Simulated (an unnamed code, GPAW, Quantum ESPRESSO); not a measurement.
# Monolayer T-Tl2O: surface electronic structure, part 5 of 7

Wanted: the bands by layer, the work function or ionisation potential, and valence spectra of monolayer T-Tl2O. Spin–orbit coupling is left out of the bands unless a step names it.

unnamed code, Quantum ESPRESSO 7.5 and GPAW 26.7.0; DFT, LDA, plane-wave PAW, default files, scalar-relativistic (the session's first sound run).

So far. Step 2 (The crystal that the slab is cut from): At this lattice the functional leaves a pressure of -3.6 GPa, which narrows the bands against the functional's own equilibrium. Step 4 (Layer-resolved bands, DOS and potential): The largest force component on a free atom is 0.054 eV/Å, a little over the usual target of 0.03 eV/Å.

## Step 7: Projected DOS and spectra

Level of this step: DFT, LDA, plane waves, ultrasoft GBRV pseudopotentials, scalar-relativistic (Quantum ESPRESSO).

projwfc.x splits the states by atom and shell, which the spectra need, since each shell has its own cross section.

Contents of projwfc.in:

```
&projwfc
  prefix = 'pes'
  outdir = './tmp'
  filpdos = 'pes'
  ngauss = 0
  degauss = 0.00882
  DeltaE = 0.05
  Emin = -29.71
  Emax = 12.29
/
```

Run with:

```bash
$ OMP_NUM_THREADS=1 mpirun -n 4 projwfc.x -in projwfc.in > projwfc.out
```

The log of the run:

```text
[banner, memory and clock lines left out]
Program PROJWFC v.7.5 starts

          URL

     ./tmp/pes.save/

     IMPORTANT: XC functional enforced from input :
     Exchange-correlation= PZ
                           (   1   1   0   0   0   0   0)
     Any further DFT definition will be discarded
     Please, verify this is what you really want

     Check: negative core charge=   -0.000006

     negative rho (up, down):  9.661E-02 0.000E+00

     Gaussian broadening (read from input): ngauss,degauss=   0    0.008820

     Calling projwave ....
     one sub-group per band group will be used

     linear algebra parallelized on   4 procs

  Problem Sizes
  natomwfc =           22
  nx       =           11
  nbnd     =           24
  nkstot   =           74
  npwx     =         1369
  nkb      =           49

     Atomic states used for projection
     (read from pseudopotential files):

     state #   1: atom   1 (Tl ), wfc  1 (l=2 m= 1)
     state #   2: atom   1 (Tl ), wfc  1 (l=2 m= 2)
     state #   3: atom   1 (Tl ), wfc  1 (l=2 m= 3)
     state #   4: atom   1 (Tl ), wfc  1 (l=2 m= 4)
     state #   5: atom   1 (Tl ), wfc  1 (l=2 m= 5)
     state #   6: atom   1 (Tl ), wfc  2 (l=0 m= 1)
     state #   7: atom   1 (Tl ), wfc  3 (l=1 m= 1)
     state #   8: atom   1 (Tl ), wfc  3 (l=1 m= 2)
     state #   9: atom   1 (Tl ), wfc  3 (l=1 m= 3)
     state #  10: atom   2 (O  ), wfc  1 (l=0 m= 1)
     state #  11: atom   2 (O  ), wfc  2 (l=1 m= 1)
     state #  12: atom   2 (O  ), wfc  2 (l=1 m= 2)
     state #  13: atom   2 (O  ), wfc  2 (l=1 m= 3)
     state #  14: atom   3 (Tl ), wfc  1 (l=2 m= 1)
     state #  15: atom   3 (Tl ), wfc  1 (l=2 m= 2)
     state #  16: atom   3 (Tl ), wfc  1 (l=2 m= 3)
     state #  17: atom   3 (Tl ), wfc  1 (l=2 m= 4)
     state #  18: atom   3 (Tl ), wfc  1 (l=2 m= 5)
     state #  19: atom   3 (Tl ), wfc  2 (l=0 m= 1)
     state #  20: atom   3 (Tl ), wfc  3 (l=1 m= 1)
     state #  21: atom   3 (Tl ), wfc  3 (l=1 m= 2)
     state #  22: atom   3 (Tl ), wfc  3 (l=1 m= 3)

 k =   0.0000000000  0.0000000000  0.0000000000
==== e(   1) =   -17.07326 eV ====
     psi = 0.723*[#  10]+0.076*[#   7]+0.076*[#  20]+0.062*[#   6]+0.062*[#  19]

    |psi|^2 = 0.999
==== e(   2) =   -10.53054 eV ====
     psi = 0.446*[#  14]+0.446*[#   1]+0.039*[#   6]+0.039*[#  19]+0.028*[#  11]
          +0.001*[#   7]+0.001*[#  20]
    |psi|^2 = 1.000
==== e(   3) =   -10.35039 eV ====
     psi = 0.490*[#   1]+0.490*[#  14]+0.009*[#   6]+0.009*[#  19]
    |psi|^2 = 0.999
==== e(   4) =   -10.33988 eV ====
     psi = 0.357*[#  17]+0.356*[#   4]+0.119*[#  18]+0.119*[#   5]+0.012*[#   3]
          +0.012*[#  16]+0.012*[#  13]+0.004*[#   2]+0.004*[#  15]+0.004*[#  12]

    |psi|^2 = 1.000
==== e(   5) =   -10.33972 eV ====
     psi = 0.357*[#  18]+0.356*[#   5]+0.119*[#  17]+0.119*[#   4]+0.012*[#   2]
          +0.012*[#  15]+0.012*[#  12]+0.004*[#   3]+0.004*[#  16]+0.004*[#  13]

    |psi|^2 = 1.000
==== e(   6) =   -10.24786 eV ====
     psi = 0.373*[#   4]+0.372*[#  17]+0.123*[#   5]+0.123*[#  18]+0.003*[#   3]
          +0.003*[#  16]+0.001*[#   2]+0.001*[#  15]
    |psi|^2 = 1.000
==== e(   7) =   -10.24771 eV ====
     psi = 0.373*[#   5]+0.372*[#  18]+0.123*[#   4]+0.123*[#  17]+0.003*[#   2]
          +0.003*[#  15]+0.001*[#   3]+0.001*[#  16]
    |psi|^2 = 1.000
==== e(   8) =    -9.86866 eV ====
     psi = 0.377*[#  16]+0.376*[#   3]+0.119*[#  15]+0.119*[#   2]+0.003*[#   4]
          +0.003*[#  17]+0.001*[#   5]+0.001*[#  18]
    |psi|^2 = 1.000
==== e(   9) =    -9.86860 eV ====
     psi = 0.377*[#  15]+0.375*[#   2]+0.119*[#  16]+0.119*[#   3]+0.003*[#   5]
          +0.003*[#  18]+0.001*[#   4]+0.001*[#  17]
    |psi|^2 = 1.000
==== e(  10) =    -9.81874 eV ====
     psi = 0.348*[#   2]+0.346*[#  15]+0.132*[#   3]+0.131*[#  16]+0.014*[#   5]
          +0.014*[#  18]+0.005*[#   4]+0.005*[#  17]+0.004*[#  12]+0.002*[#  13]

    |psi|^2 = 1.000
==== e(  11) =    -9.81870 eV ====
     psi = 0.347*[#   3]+0.347*[#  16]+0.132*[#   2]+0.131*[#  15]+0.013*[#   4]
          +0.014*[#  17]+0.005*[#   5]+0.005*[#  18]+0.004*[#  13]+0.002*[#  12]

    |psi|^2 = 1.000
==== e(  12) =    -7.14504 eV ====
     psi = 0.312*[#   6]+0.312*[#  19]+0.201*[#  11]+0.053*[#   1]+0.053*[#  14]
          +0.035*[#   7]+0.035*[#  20]
    |psi|^2 = 1.000
==== e(  13) =    -5.95668 eV ====
     psi = 0.426*[#   6]+0.425*[#  19]+0.118*[#  10]+0.009*[#   1]+0.009*[#  14]
          +0.004*[#   7]+0.004*[#  20]
    |psi|^2 = 0.995
==== e(  14) =    -1.32760 eV ====
     psi = 0.704*[#  13]+0.250*[#  12]+0.006*[#   9]+0.006*[#  22]+0.004*[#   4]
          +0.004*[#  17]+0.004*[#   3]+0.004*[#  16]+0.002*[#   8]+0.002*[#  21]
          +0.002*[#   5]+0.002*[#  18]+0.001*[#   2]+0.001*[#  15]
    |psi|^2 = 0.993
==== e(  15) =    -1.32756 eV ====
     psi = 0.704*[#  12]+0.250*[#  13]+0.006*[#   8]+0.006*[#  21]+0.004*[#   5]
          +0.004*[#  18]+0.004*[#   2]+0.004*[#  15]+0.002*[#   9]+0.002*[#  22]
          +0.002*[#   4]+0.002*[#  17]+0.001*[#   3]+0.001*[#  16]
    |psi|^2 = 0.993
==== e(  16) =    -1.17085 eV ====
     psi = 0.591*[#  11]+0.163*[#   7]+0.163*[#  20]+0.034*[#   6]+0.034*[#  19]

    |psi|^2 = 0.985
[...]
psi = 0.413*[#   7]+0.413*[#  20]+0.151*[#  10]+0.002*[#   6]+0.002*[#  19]

[...]
psi = 0.355*[#   9]+0.355*[#  22]+0.123*[#   8]+0.123*[#  21]
[...]
k =  -0.0000695656  0.0962227414  0.0000000000
[...]
+0.017*[#   9]+0.017*[#  22]+0.001*[#   3]+0.001*[#  16]
[...]
+0.013*[#   4]+0.013*[#  17]+0.004*[#   9]+0.004*[#  22]+0.002*[#   3]
          +0.002*[#  16]
[...]
+0.011*[#   3]+0.011*[#  16]
[...]
+0.008*[#  19]+0.007*[#   3]+0.007*[#  16]+0.001*[#  13]+0.001*[#   9]
          +0.001*[#  22]
[...]
+0.004*[#  16]
[...]
psi = 0.495*[#   5]+0.494*[#  18]+0.005*[#   2]+0.005*[#  15]
[...]
+0.003*[#  14]+0.002*[#  13]
[...]
+0.002*[#   1]+0.002*[#  14]
[...]
+0.030*[#   7]+0.030*[#  20]+0.022*[#   9]+0.022*[#  22]
[...]
+0.013*[#  13]+0.008*[#   1]+0.008*[#  14]+0.003*[#   7]+0.003*[#  20]
          +0.001*[#   3]+0.001*[#  16]+0.001*[#   4]+0.001*[#  17]
[...]
+0.006*[#   4]+0.006*[#  17]+0.004*[#   3]+0.004*[#  16]+0.004*[#   6]
          +0.004*[#  10]+0.004*[#  19]
[...]
+0.005*[#   2]+0.005*[#  15]
[...]
+0.007*[#  17]
[...]
+0.002*[#   7]+0.002*[#  20]+0.001*[#   9]+0.001*[#  22]
[...]
psi = 0.460*[#  18]+0.459*[#   5]+0.040*[#   2]+0.040*[#  15]
[...]
psi = 0.323*[#   2]+0.323*[#  15]+0.178*[#   5]+0.176*[#  18]
[...]
+0.007*[#  20]+0.006*[#   3]+0.006*[#  16]
[...]
+0.090*[#  19]+0.036*[#  10]+0.019*[#  11]+0.011*[#  13]
[...]
+0.055*[#  20]+0.031*[#  10]+0.017*[#  11]
[...]
+0.001*[#  16]
[...]
+0.014*[#   6]+0.014*[#  19]+0.002*[#  13]
[...]
psi = 0.009*[#  13]+0.006*[#   7]+0.006*[#  20]+0.001*[#  10]
[...]
+0.002*[#   6]+0.002*[#  19]+0.001*[#  13]
[...]
psi = 0.486*[#  21]+0.486*[#   8]+0.002*[#  12]
[...]
k =  -0.0003478282  0.4811137069  0.0000000000
[...]
+0.007*[#  19]
[...]
+0.048*[#  16]+0.002*[#   6]+0.002*[#  19]+0.002*[#  10]
[...]
psi = 0.491*[#   2]+0.491*[#  15]+0.009*[#   5]+0.009*[#  18]
[...]
psi = 0.498*[#   5]+0.494*[#  18]+0.004*[#   2]+0.004*[#  15]
[...]
psi = 0.007*[#   7]+0.007*[#  20]+0.007*[#  13]
[...]
psi = 0.487*[#  21]+0.487*[#   8]
[...]
psi = 0.443*[#   8]+0.443*[#  21]+0.080*[#  12]
[...]
k =   0.0004173938 -0.5773364483  0.0000000000
[...]
+0.005*[#  20]
[...]
psi = 0.499*[#   2]+0.498*[#  15]+0.002*[#   5]+0.002*[#  18]
[...]
psi = 0.501*[#   5]+0.496*[#  18]+0.002*[#   2]+0.002*[#  15]
[...]
psi = 0.437*[#  22]+0.437*[#   9]+0.098*[#  10]
[...]
psi = 0.488*[#  21]+0.488*[#   8]
[...]
psi = 0.002*[#   7]+0.002*[#  20]
[...]
psi = 0.007*[#  11]+0.002*[#   7]+0.002*[#  20]
[...]
psi = 0.441*[#   8]+0.441*[#  21]+0.085*[#  12]
[...]
k =   0.0832985263  0.0481750354  0.0000000000
[...]
+0.002*[#  12]
[...]
+0.005*[#  22]
[...]
psi = 0.002*[#   8]+0.002*[#  21]+0.001*[#  10]
[...]
psi = 0.007*[#   8]+0.007*[#  21]+0.002*[#   9]+0.002*[#  22]
[...]
k =   0.0832289606  0.1443977768  0.0000000000
[...]
psi = 0.003*[#   9]+0.003*[#  22]+0.002*[#  10]+0.001*[#  13]
[...]
k =   0.0831593950  0.2406205182  0.0000000000
[...]
k =   0.0830898294  0.3368432595  0.0000000000
[...]
psi = 0.008*[#  13]+0.005*[#   7]+0.005*[#  20]+0.001*[#  10]
[...]
k =   0.0830202637  0.4330660009  0.0000000000
[...]
k =   0.0829506981  0.5292887423  0.0000000000
[...]
k =   0.0837159201 -0.5291614129  0.0000000000
[...]
k =   0.0836463544 -0.4329386716  0.0000000000
[...]
k =   0.0835767888 -0.3367159302  0.0000000000
[...]
psi = 0.008*[#  13]+0.005*[#   7]+0.005*[#  20]+0.001*[#  10]
[...]
k =   0.0835072232 -0.2404931888  0.0000000000
[...]
k =   0.0834376575 -0.1442704474  0.0000000000
[...]
[... cut ...]
 = 0.941
[...]
psi = 0.010*[#   7]+0.010*[#  20]+0.004*[#  12]+0.001*[#  11]
[...]
k =   0.4162143688  0.6257661424  0.0000000000
[...]
+0.004*[#   8]+0.004*[#  21]+0.001*[#   9]+0.001*[#  22]
[...]
+0.003*[#  21]+0.003*[#  10]+0.001*[#   3]+0.001*[#  16]
[...]
+0.003*[#   4]+0.003*[#  17]+0.003*[#   7]+0.003*[#  20]
[...]
+0.003*[#   7]+0.003*[#  18]+0.003*[#  20]+0.002*[#  11]
[...]
+0.009*[#  19]+0.005*[#  10]+0.001*[#   8]+0.001*[#  21]
[...]
+0.009*[#  19]
[...]
psi = 0.010*[#   7]+0.010*[#  20]+0.004*[#  12]+0.001*[#  11]
[...]
k =   0.4161448032  0.7219888838  0.0000000000
[...]
+0.002*[#   1]+0.002*[#  14]+0.002*[#   6]+0.002*[#  19]
[...]
+0.002*[#  11]+0.001*[#   8]+0.001*[#  21]
[...]
+0.020*[#  14]+0.001*[#   8]+0.001*[#  21]
[...]
+0.003*[#  17]
[...]
+0.002*[#   3]+0.002*[#  16]+0.002*[#   7]+0.002*[#  20]
[...]
+0.001*[#  15]
[...]
+0.001*[#  20]
[...]
+0.004*[#  13]
[...]
+0.050*[#  21]+0.019*[#  10]+0.002*[#  13]
[...]
+0.007*[#  19]
[...]
psi = 0.003*[#   9]+0.003*[#  22]+0.001*[#   8]+0.001*[#  21]
[...]
k =   0.4169100251 -0.3364612714  0.0000000000
[...]
+0.001*[#  22]
[...]
+0.002*[#   6]+0.002*[#  19]+0.001*[#  10]
[...]
+0.002*[#   7]+0.002*[#  20]
[...]
+0.003*[#   1]+0.003*[#  14]
[...]
+0.001*[#   6]+0.001*[#  19]
[...]
+0.006*[#  10]+0.002*[#   8]+0.002*[#  21]
[...]
+0.003*[#  10]+0.001*[#   8]+0.001*[#  21]
[...]
+0.037*[#  10]+0.001*[#   8]+0.001*[#  21]
[...]
+0.001*[#   3]+0.001*[#  16]
[...]
+0.001*[#   4]+0.001*[#  17]
    |psi|^2 = 0.996
==== e(  14) =    -2.61598 eV ====
     psi = 0.192*[#   6]+0.192*[#  19]+0.175*[#  11]+0.154*[#  12]+0.148*[#  13]
[...]
+0.002*[#  17]+0.001*[#   5]+0.001*[#  18]
    |psi|^2 = 0.995
==== e(  15) =    -1.68087 eV ====
     psi = 0.421*[#  13]+0.127*[#   6]+0.127*[#  19]+0.111*[#  12]+0.053*[#  11]
          +0.027*[#   8]+0.027*[#  21]+0.024*[#   9]+0.024*[#  22]+0.017*[#   7]
          +0.017*[#  20]+0.004*[#   2]+0.004*[#  15]+0.003*[#   3]+0.003*[#  16]
          +0.002*[#   5]+0.002*[#  18]+0.001*[#   4]+0.001*[#  17]
    |psi|^2 = 0.997
==== e(  16) =    -0.30558 eV ====
     psi = 0.152*[#   6]+0.152*[#  19]+0.129*[#  12]+0.112*[#  13]+0.084*[#   7]
          +0.084*[#  20]+0.071*[#  11]+0.065*[#   8]+0.065*[#  21]+0.030*[#   9]
          +0.030*[#  22]+0.018*[#  10]
    |psi|^2 = 0.993
==== e(  17) =     1.17121 eV ====
     psi = 0.247*[#   8]+0.247*[#  21]+0.080*[#   9]+0.080*[#  22]+0.075*[#   6]
          +0.075*[#  19]+0.070*[#  10]+0.056*[#  12]+0.018*[#   7]+0.018*[#  20]
          +0.008*[#  11]+0.001*[#  13]
    |psi|^2 = 0.979
==== e(  18) =     2.94331 eV ====
     psi = 0.243*[#  11]+0.231*[#   8]+0.231*[#  21]+0.078*[#   9]+0.078*[#  22]
          +0.064*[#  12]+0.012*[#   6]+0.012*[#  19]+0.009*[#  13]+0.007*[#   7]
          +0.007*[#  20]+0.002*[#   2]+0.002*[#  15]+0.001*[#   3]+0.001*[#  16]

    |psi|^2 = 0.981
==== e(  19) =     5.59977 eV ====
     psi = 0.430*[#  20]+0.430*[#   7]+0.038*[#  13]+0.010*[#   6]+0.010*[#  19]
          +0.009*[#   8]+0.009*[#  21]+0.009*[#  10]+0.004*[#  12]+0.003*[#  11]
          +0.001*[#   9]+0.001*[#  22]
    |psi|^2 = 0.956
==== e(  20) =     6.46030 eV ====
     psi = 0.284*[#   7]+0.284*[#  20]+0.104*[#  12]+0.056*[#   9]+0.056*[#  22]
          +0.027*[#  13]+0.022*[#   6]+0.022*[#  19]+0.020*[#   8]+0.020*[#  21]
          +0.006*[#  11]
    |psi|^2 = 0.900
==== e(  21) =     7.30808 eV ====
     psi = 0.275*[#   9]+0.275*[#  22]+0.105*[#   8]+0.105*[#  21]+0.048*[#   7]
          +0.048*[#  20]+0.023*[#  12]+0.017*[#  11]+0.003*[
```

This step gave:

| Property | Result |
| --- | --- |
| gap from the DOS mesh | 0.51 eV |
| share of occupied states in no projected shell | 0.0022 of the occupied states in the window |

The DOS has structure finer than the step of the table below, so its rows give means over 1 eV, whole bins alone (the curve runs from -17.4 to 7.27 eV). Peaks (eV: height): total -16.7: 5.46, -9.8: 28.9, -5.6: 4.82, 5.8: 4.18; Tl 5d -9.8: 28.6; O 2p -5.6: 1.33, -2.8: 1.16, -1.7: 2.71, -0.7: 2.25; Tl 6s -5.7: 2.3, -4.1: 0.694, -0.7: 0.9, 4.3: 0.524; Tl 6p 3.1: 1.75, 4.3: 1.75, 5.7: 2.76, 6.8: 2.02.

Table of DOS by E, zero at the valence-band maximum; means over each step; values in states/eV/cell:

| E (eV) | total | Tl 5d | O 2p | Tl 6s | Tl 6p | O 2s |
| --- | --- | --- | --- | --- | --- | --- |
| -16 | 0.0527 | 0.00367 | 0 | 3.7e-4 | 0.00553 | 0.0431 |
| -15 | 0 | 0 | 0 | 0 | 0 | 0 |
| -14 | 0 | 0 | 0 | 0 | 0 | 0 |
| -13 | 0 | 0 | 0 | 0 | 0 | 0 |
| -12 | 0 | 0 | 0 | 0 | 0 | 0 |
| -11 | 1.62 | 1.56 | 0.0248 | 0.0196 | 0.00894 | 6.8e-4 |
| -10 | 18.2 | 17.8 | 0.145 | 0.0493 | 0.0773 | 0.0641 |
| -9 | 0.196 | 0.185 | 1.4e-4 | 2.8e-5 | 7.5e-4 | 0.00988 |
| -8 | 0 | 0 | 2.9e-6 | 9.0e-6 | 0 | 0 |
| -7 | 0.324 | 0.0257 | 0.0656 | 0.183 | 0.0496 | 0 |
| -6 | 1.92 | 0.0816 | 0.440 | 0.957 | 0.320 | 0.118 |
| -5 | 0.970 | 0.0370 | 0.316 | 0.419 | 0.183 | 0.0146 |
| -4 | 0.704 | 0.0187 | 0.260 | 0.310 | 0.110 | 0.00213 |
| -3 | 0.824 | 0.0249 | 0.485 | 0.143 | 0.164 | 0.00264 |
| -2 | 2.21 | 0.0473 | 1.57 | 0.211 | 0.365 | 0.00555 |
| -1 | 2.52 | 0.0326 | 1.38 | 0.544 | 0.545 | 0.00879 |
| 0 | 0.536 | 0.00214 | 0.170 | 0.209 | 0.146 | 0.00579 |
| 1 | 0.278 | 0.00119 | 0.0170 | 0.0253 | 0.208 | 0.0211 |
| 2 | 0.643 | 0.00258 | 0.0405 | 0.0729 | 0.465 | 0.0468 |
| 3 | 1.60 | 0.0104 | 0.268 | 0.137 | 1.10 | 0.0443 |
| 4 | 1.59 | 0.00387 | 0.148 | 0.279 | 1.01 | 0.0303 |
| 5 | 1.65 | 0.00415 | 0.143 | 0.103 | 0.968 | 0.0192 |
| 6 | 3.09 | 0.00423 | 0.176 | 0.111 | 1.60 | 0.0119 |

(Continued in part 6 of 7.)

[Logs are printed without paths, hosts, clocks, repeated set-up lines and the standing remarks that a program may print on its own settings, such as how far it seeks lower states.]

[Hosts, paths, dates, database ids (printed as entryN), source tags and the programs' standing remarks are cut or masked in the printed files.]

[Maps of the electrostatic potential energy from the unnamed code leave out the sawtooth potential of an applied field or a dipole correction, so their vacuum need not be flat; work functions include it.]
